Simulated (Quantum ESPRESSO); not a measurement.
**NaFeO2 with spin–orbit coupling along several axes**

Wanted: the anisotropy energy of NaFeO2 and its cost.

Method: PBEsol; plane waves with PseudoDojo 0.4.1 SR PBEsol standard potentials, then spin–orbit coupling on the fully relativistic files of the same set, in Quantum ESPRESSO 7.5.

## 1. Starting point

Symmetry: R-3m, No. 166, trigonal system. Conventional cell: a = 3.018 Å, b = 3.018 Å, c = 16.011 Å, α = 90.00°, β = 90.00°, γ = 120.00°. Nearest to Na lie 6 O at 2.35 Å. Fe has 6 O at 2.06 Å nearest. Nearest to O lie 3 Fe at 2.06 Å and 3 Na at 2.35 Å. Farther neighbours and most contacts between anions are not listed.

Coordinates:

```cif
data_structure
_symmetry_space_group_name_H-M 'P 1'
_symmetry_Int_Tables_number 1
_cell_length_a 5.6143
_cell_length_b 5.6143
_cell_length_c 5.6143
_cell_angle_alpha 31.183
_cell_angle_beta 31.183
_cell_angle_gamma 31.183
_cell_volume 42.10
loop_
_atom_site_label
_atom_site_type_symbol
_atom_site_fract_x
_atom_site_fract_y
_atom_site_fract_z
_atom_site_occupancy
Na1 Na 0.00000 0.00000 0.00000 1
Fe2 Fe 0.50000 0.50000 0.50000 1
O3 O 0.76514 0.76514 0.76514 1
O4 O 0.23486 0.23486 0.23486 1
```

The cell comes from Materials Project 2023-11-01, a database of computed structures, and need not be the stable phase.

## 2. Collinear run on scalar-relativistic files

pw.in

```
&CONTROL
  calculation = 'scf'
  prefix = 'pwscf'
  outdir = './tmp'
  pseudo_dir = './pseudo'
  disk_io = 'low'
/
&SYSTEM
  ibrav = 0
  celldm(1) = 8
  nat = 4
  ntyp = 3
  ecutwfc = 68
  nbnd = 29
  occupations = 'smearing'
  smearing = 'fd'
  degauss = 0.00734986
  nspin = 2
  starting_magnetization(1) = 0
  starting_magnetization(2) = 0.25
  starting_magnetization(3) = 0
/
&ELECTRONS
  conv_thr = 8d-11
  electron_maxstep = 150
  mixing_beta = 0.3
/
ATOMIC_SPECIES
Na     22.9898 Na.upf
Fe     55.8450 Fe.upf
O      15.9990 O.upf
CELL_PARAMETERS alat
   0.3564502976293    0.2057966752795    1.2606964659090
  -0.3564502976293    0.2057966752795    1.2606964659090
   0.0000000000000   -0.4115933505589    1.2606964659090
ATOMIC_POSITIONS crystal
Na      0.0000000000    0.0000000000    0.0000000000
Fe      0.5000000000    0.5000000000    0.5000000000
O       0.7651388400    0.7651388400    0.7651388400
O       0.2348611600    0.2348611600    0.2348611600
K_POINTS automatic
8 8 8 0 0 0
```

The run is started by

```sh
> OMP_NUM_THREADS=1 mpirun -n 4 pw.x -nk 4 -in pw.in > pw.out
```

Output:

```text
Program PWSCF v.7.5 starts

     Message from routine setup:
     using ibrav=0 with symmetry is DISCOURAGED, use correct ibrav instead

     K-points division:     npool     =       4
     Subspace diagonalization in iterative solution of the eigenvalue problem:

     G-vector sticks info
     --------------------
     sticks:   dense  smooth     PW     G-vecs:    dense   smooth      PW
     Sum        1247    1247    407                21431    21431    3949

     Using Slab Decomposition

     bravais-lattice index     =            0
     lattice parameter (alat)  =       8.0000  a.u.
     unit-cell volume          =     284.0986 (a.u.)^3
     number of atoms/cell      =            4
     number of atomic types    =            3
     number of electrons       =        37.00
     number of Kohn-Sham states=           29
     kinetic-energy cutoff     =      68.0000  Ry
     charge density cutoff     =     272.0000  Ry
     scf convergence threshold =      8.0E-11
     mixing beta               =       0.3000
     number of iterations used =            8  plain     mixing
     Exchange-correlation= PBESOL
                           (   1   4  10   8   0   0   0)

     celldm(1)=   8.000000  celldm(2)=   0.000000  celldm(3)=   0.000000
     celldm(4)=   0.000000  celldm(5)=   0.000000  celldm(6)=   0.000000

     crystal axes: (cart. coord. in units of alat)
               a(1) = (   0.356450   0.205797   1.260696 )
               a(2) = (  -0.356450   0.205797   1.260696 )
               a(3) = (   0.000000  -0.411593   1.260696 )

     reciprocal axes: (cart. coord. in units 2 pi/alat)
               b(1) = (  1.402720  0.809861  0.264404 )
               b(2) = ( -1.402720  0.809861  0.264404 )
               b(3) = (  0.000000 -1.619722  0.264404 )

     PseudoPot. # 1 for Na read from file:
     Na.upf
     Pseudo is Norm-conserving, Zval =  9.0
     Generated using ONCVPSP code by D. R. Hamann
     Using radial grid of 2016 points,  4 beta functions with:
                l(1) =   0
                l(2) =   0
                l(3) =   1
                l(4) =   1

     PseudoPot. # 2 for Fe read from file:
     Fe.upf
     Pseudo is Norm-conserving + core correction, Zval = 16.0
     Generated using ONCVPSP code by D. R. Hamann
     Using radial grid of 1426 points,  6 beta functions with:
                l(1) =   0
                l(2) =   0
                l(3) =   1
                l(4) =   1
                l(5) =   2
                l(6) =   2

     PseudoPot. # 3 for O  read from file:
     O.upf
     Pseudo is Norm-conserving + core correction, Zval =  6.0
     Generated using ONCVPSP code by D. R. Hamann
     Using radial grid of  936 points,  5 beta functions with:
                l(1) =   0
                l(2) =   0
                l(3) =   1
                l(4) =   1
                l(5) =   2

     atomic species   valence    mass     pseudopotential
     Na                9.00    22.98980     Na( 1.00)
     Fe               16.00    55.84500     Fe( 1.00)
     O                 6.00    15.99900     O ( 1.00)

     Starting magnetic structure
     atomic species   magnetization
     Na              0.000
     Fe              0.250
     O               0.000

     12 Sym. Ops., with inversion, found

   Cartesian axes

     site n.     atom                  positions (alat units)
         1        Na     tau(   1) = (   0.0000000   0.0000000   0.0000000  )
         2        Fe     tau(   2) = (   0.0000000   0.0000000   1.8910447  )
         3        O      tau(   3) = (   0.0000000   0.0000000   2.8938235  )
         4        O      tau(   4) = (  -0.0000000   0.0000000   0.8882659  )

     number of k points=    65  Fermi-Dirac smearing, width (Ry)=  0.0073
                       cart. coord. in units 2pi/alat
        k(    1) = (   0.0000000   0.0000000   0.0000000), wk =   0.0019531
        k(    2) = (   0.0000000  -0.2024652   0.0330505), wk =   0.0117188
        k(    3) = (   0.0000000  -0.4049304   0.0661010), wk =   0.0117188
        k(    4) = (   0.0000000  -0.6073956   0.0991515), wk =   0.0117188
        k(    5) = (  -0.0000000   0.8098608  -0.1322021), wk =   0.0058594
        [... 60 further k-points ...]

     Dense  grid:    21431 G-vectors     FFT dimensions: (  60,  60,  60)

     Check: negative core charge=   -0.000010
     Generating pointlists ...
     new r_m :   0.2290 (alat units)  1.8318 (a.u.) for type    1
     new r_m :   0.2004 (alat units)  1.6029 (a.u.) for type    2
     new r_m :   0.2004 (alat units)  1.6029 (a.u.) for type    3

     Initial potential from superposition of free atoms

     starting charge      36.9932, renormalised to      37.0000
     Starting wfcs are   23 randomized atomic wfcs +    6 random wfcs

     Self-consistent Calculation

     iteration #  1     ecut=    68.00 Ry     beta= 0.30
     Davidson diagonalization with overlap
     ethr =  1.00E-02,  avg # of iterations =  4.3

     total energy              =    -407.43790339 Ry
     estimated scf accuracy    <       1.12943566 Ry

     total magnetization       =     4.98 Bohr mag/cell
     absolute magnetization    =     4.98 Bohr mag/cell

     iteration #  2     ecut=    68.00 Ry     beta= 0.30
     Davidson diagonalization with overlap
     ethr =  3.05E-03,  avg # of iterations =  2.0

     total energy              =    -407.52559576 Ry
     estimated scf accuracy    <       0.89951059 Ry

     total magnetization       =     2.75 Bohr mag/cell
     absolute magnetization    =     2.76 Bohr mag/cell

     iteration #  3     ecut=    68.00 Ry     beta= 0.30
     Davidson diagonalization with overlap
     ethr =  2.43E-03,  avg # of iterations =  1.0

     total energy              =    -407.66984870 Ry
     estimated scf accuracy    <       0.16604969 Ry

     total magnetization       =     4.78 Bohr mag/cell
     absolute magnetization    =     4.78 Bohr mag/cell

     [... further iterations left out ...]

     iteration # 13     ecut=    68.00 Ry     beta= 0.30
     Davidson diagonalization with overlap
     ethr =  4.74E-10,  avg # of iterations =  1.9

     total energy              =    -407.68806751 Ry
     estimated scf accuracy    <          8.2E-09 Ry

     total magnetization       =     4.77 Bohr mag/cell
     absolute magnetization    =     4.77 Bohr mag/cell

     iteration # 14     ecut=    68.00 Ry     beta= 0.30
     Davidson diagonalization with overlap
     ethr =  2.22E-11,  avg # of iterations =  1.9

     total energy              =    -407.68806751 Ry
     estimated scf accuracy    <          5.0E-09 Ry

     total magnetization       =     4.77 Bohr mag/cell
     absolute magnetization    =     4.77 Bohr mag/cell

     iteration # 15     ecut=    68.00 Ry     beta= 0.30
     Davidson diagonalization with overlap
     ethr =  1.35E-11,  avg # of iterations =  2.0

     total energy              =    -407.68806752 Ry
     estimated scf accuracy    <          1.9E-10 Ry

     total magnetization       =     4.77 Bohr mag/cell
     absolute magnetization    =     4.77 Bohr mag/cell

     iteration # 16     ecut=    68.00 Ry     beta= 0.30
     Davidson diagonalization with overlap
     ethr =  5.23E-13,  avg # of iterations =  2.0

     Magnetic moment per site  (integrated on atomic sphere of radius R)
     atom   1 (R=0.229)  charge=  8.0017  magn=  0.0089
     atom   2 (R=0.200)  charge= 13.1922  magn=  3.7268
     atom   3 (R=0.200)  charge=  5.5903  magn=  0.3368
     atom   4 (R=0.200)  charge=  5.5903  magn=  0.3368

     End of self-consistent calculation

     Number of k-points >= 100: set verbosity='high' to print the bands.

     the Fermi energy is     9.4236 ev

!    total energy              =    -407.68806752 Ry
     estimated scf accuracy    <          1.2E-11 Ry
     smearing contrib. (-TS)   =      -0.00415140 Ry
     internal energy E=F+TS    =    -407.68391611 Ry

     The total energy is F=E-TS. E is the sum of the following terms:
     one-electron contribution =    -223.02432407 Ry
     hartree contribution      =     128.24071646 Ry
     xc contribution           =     -65.32023721 Ry
     ewald contribution        =    -247.58007130 Ry

     total magnetization       =     4.77 Bohr mag/cell
     absolute magnetization    =     4.77 Bohr mag/cell

     convergence has been achieved in  16 iterations

=------------------------------------------------------------------------------=
   JOB DONE.
=------------------------------------------------------------------------------=
```

The job ended after 98 s (4 MPI ranks of AMD EPYC 7R32 (Zen 2), shared host; peak memory 0.61 GiB).

Spin moment in the atom's sphere by atom:

```csv
atom,spin moment in the atom's sphere (μB)
Na1,0.01
Fe2,3.73
O3,0.34
O4,0.34
```

Numbers from this step:

- smearing term TS: 0.05648 eV
- magnetization: 4.768 μB
- absolute magnetization: 4.773 μB
- final state: ferromagnetic

## 3. One pass along [001] on 10×10×10

Each pass runs in a folder of its own that holds a copy of a collinear save from that input. The collinear spin density is turned to the axis, and its potential is diagonalised once with spin–orbit coupling on fully relativistic PseudoDojo files; the sums over occupied states, with the smearing term, are then compared.

pass.in

```
&CONTROL
  calculation = 'nscf'
  prefix = 'pwscf'
  outdir = './tmp'
  pseudo_dir = './pseudo_fr'
  disk_io = 'nowf'
/
&SYSTEM
  ibrav = 0
  celldm(1) = 8
  nat = 4
  ntyp = 3
  ecutwfc = 68
  nbnd = 54
  occupations = 'smearing'
  smearing = 'fd'
  degauss = 0.00734986
  noncolin = .true.
  lspinorb = .true.
  lforcet = .true.
  starting_magnetization(1) = 0
  angle1(1) = 0
  angle2(1) = -0
  starting_magnetization(2) = 0.25
  angle1(2) = 0
  angle2(2) = -0
  starting_magnetization(3) = 0
  angle1(3) = 0
  angle2(3) = -0
/
&ELECTRONS
  conv_thr = 8d-11
  electron_maxstep = 150
  mixing_beta = 0.3
  startingpot = 'file'
  startingwfc = 'random'
  diago_thr_init = 1d-09
  diago_full_acc = .true.
/
ATOMIC_SPECIES
Na     22.9898 Na.upf
Fe     55.8450 Fe.upf
O      15.9990 O.upf
CELL_PARAMETERS alat
   0.3564502976293    0.2057966752795    1.2606964659090
  -0.3564502976293    0.2057966752795    1.2606964659090
   0.0000000000000   -0.4115933505589    1.2606964659090
ATOMIC_POSITIONS crystal
Na      0.0000000000    0.0000000000    0.0000000000
Fe      0.5000000000    0.5000000000    0.5000000000
O       0.7651388400    0.7651388400    0.7651388400
O       0.2348611600    0.2348611600    0.2348611600
K_POINTS automatic
10 10 10 0 0 0
```

The run is started by

```sh
> OMP_NUM_THREADS=1 mpirun -n 4 pw.x -nk 4 -in pass.in > pass.out
```

Output:

```text
[banner, memory and clock lines left out]
Program PWSCF v.7.5 starts

     Fixed quantization axis for GGA:     0.000000   -0.000000    1.000000
     Message from routine setup:
     using ibrav=0 with symmetry is DISCOURAGED, use correct ibrav instead

     bravais-lattice index     =            0
     lattice parameter (alat)  =       8.0000  a.u.
     unit-cell volume          =     284.0986 (a.u.)^3
     number of atoms/cell      =            4
     number of atomic types    =            3
     number of electrons       =        37.00
     number of Kohn-Sham states=           54
     kinetic-energy cutoff     =      68.0000  Ry
     charge density cutoff     =     272.0000  Ry
     Exchange-correlation= PBESOL
                           (   1   4  10   8   0   0   0)
     Noncollinear calculation with spin-orbit

     [... lines left out ...]
     PseudoPot. # 1 for Na read from file:
     Na.upf
     Pseudo is Norm-conserving, Zval =  9.0

     PseudoPot. # 2 for Fe read from file:
     Fe.upf
     Pseudo is Norm-conserving + core correction, Zval = 16.0

     PseudoPot. # 3 for O  read from file:
     O.upf
     Pseudo is Norm-conserving + core correction, Zval =  6.0

     atomic species   valence    mass     pseudopotential
     Na                9.00    22.98980     Na( 1.00)
     Fe               16.00    55.84500     Fe( 1.00)
     O                 6.00    15.99900     O ( 1.00)

     12 Sym. Ops., with inversion, found

   Cartesian axes

     site n.     atom                  positions (alat units)
         1        Na     tau(   1) = (   0.0000000   0.0000000   0.0000000  )
         2        Fe     tau(   2) = (   0.0000000   0.0000000   1.8910447  )
         3        O      tau(   3) = (   0.0000000   0.0000000   2.8938235  )
         4        O      tau(   4) = (  -0.0000000   0.0000000   0.8882659  )

     number of k points=   116  Fermi-Dirac smearing, width (Ry)=  0.0073

     Number of k-points >= 100: set verbosity='high' to print them.

     Dense  grid:    21431 G-vectors     FFT dimensions: (  60,  60,  60)

     Check: negative core charge=   -0.000010
     Generating pointlists ...
     new r_m :   0.2290 (alat units)  1.8318 (a.u.) for type    1
     new r_m :   0.2004 (alat units)  1.6029 (a.u.) for type    2
     new r_m :   0.2004 (alat units)  1.6029 (a.u.) for type    3
     Message from routine read_rhog:
     some spin components not found

 -----------
Spin angles Theta, Phi (degree) =   0.0000 -0.0000
 -----------

     The potential is recalculated from file :
     [... lines left out ...]
     Starting wfcs are random

     Band Structure Calculation
     Davidson diagonalization with overlap

     ethr =  1.00E-09,  avg # of iterations = 32.7

     End of band structure calculation

     Number of k-points >= 100: set verbosity='high' to print the bands.

     the Fermi energy is     9.4357 ev
     (compare with:     9.4236 eV, computed in scf)
```

It took 3 min on 4 MPI ranks; peak memory 0.45 GiB.

## 4. One pass along [100] on 10×10×10

Edit pass.in of step 3 so:

```diff
@@ -21,10 +21,10 @@
   starting_magnetization(1) = 0
-  angle1(1) = 0
-  angle2(1) = -0
+  angle1(1) = 90
+  angle2(1) = 0
   starting_magnetization(2) = 0.25
-  angle1(2) = 0
-  angle2(2) = -0
+  angle1(2) = 90
+  angle2(2) = 0
   starting_magnetization(3) = 0
-  angle1(3) = 0
-  angle2(3) = -0
+  angle1(3) = 90
+  angle2(3) = 0
 /
```

Output:

```text
     [... lines left out ...]
Program PWSCF v.7.5 starts
     [... lines left out ...]
     number of atoms/cell      =            4
     [... lines left out ...]
     number of electrons       =        37.00
     number of Kohn-Sham states=           54
     kinetic-energy cutoff     =      68.0000  Ry
     charge density cutoff     =     272.0000  Ry
     [... lines left out ...]
     Noncollinear calculation with spin-orbit
     [... lines left out ...]
      4 Sym. Ops., with inversion, found
     [... lines left out ...]
     number of k points=   282  Fermi-Dirac smearing, width (Ry)=  0.0073
     [... lines left out ...]
Spin angles Theta, Phi (degree) =  90.0000  0.0000
     [... lines left out ...]
     the Fermi energy is     9.4349 ev
     (compare with:     9.4236 eV, computed in scf)
```

The job ended after 7.9 min (4 MPI ranks; peak memory 0.45 GiB).

## 5. The smearing term

The sum of energies times occupations is what pw.x prints as eband (for fewer than 100 k points). With Fermi–Dirac smearing the quantity to compare holds −TS as well, computed here from the energies and weights in the run's XML file (meV a cell, from the first axis, mesh 10×10×10):

```csv
axis,plain sum,−TS,free energy
[001],0.0000,0.0000,0.0000
[100],0.1110,-0.1725,-0.0615
```

## 6. Side by side

A pass yields neither state nor moment: for the force theorem these columns are the collinear run's. Anisotropy, by row:

```csv
way,mesh,axis,state,energy less the first axis' (meV a primitive cell),largest spin moment (μB),CPU time (s)
force theorem,10x10x10,[001],ferromagnetic,0,3.727,708.9
force theorem,10x10x10,[100],ferromagnetic,-0.06154,3.727,1888
```

## 7. Results

| Quantity | Value |
| --- | --- |
| state | ferromagnetic |
| largest spin moment | 3.73 μB |
| easy axis of those tried, on this mesh | not resolved |
| energy along [100] less [001] (force theorem) | -0.0615 meV a primitive cell, -0.23 MJ/m³ |

In words: On 10×10×10, leaving out the smearing term would shift a difference by 0.17 meV, against 0.062 meV for the largest, and would turn a sign. Differences this small usually change with the mesh, so the easy axis is taken as not resolved. One mesh cannot show that the size is converged, and with itinerant moments even the sign can change with the mesh. Shape anisotropy is not included. The moments were started parallel in the primitive cell; if the crystal orders otherwise, its anisotropy is another. Energies are free energies at an electronic temperature of 1160 K, which lowers moments and differences where the moments are itinerant. No Hubbard term acts here. In such compounds local and semilocal functionals without one often delocalise the d electrons, and can shrink or lose moments and miss the size, sign and order of the couplings. The cutoff lies under the 90 Ry that these files are usually run at. The smearing term is large for its width, so states at the Fermi level are partly filled: at this level the cell is a metal or has a gap of a few widths at most.

[Logs and program files are shortened in this print: banners, set-up blocks, solver, clock and traceback lines can be left out without a mark of their own.]

[Logs are printed without paths, hosts, clocks, repeated set-up lines and the standing remarks that a program may print on its own settings, such as how far it seeks lower states.]

[Hosts, paths, dates, database ids (printed as entryN), source tags and the programs' standing remarks are cut or masked in the printed files.]

[Where a cell is said to come from a database of computed structures, the database is the Materials Project.]
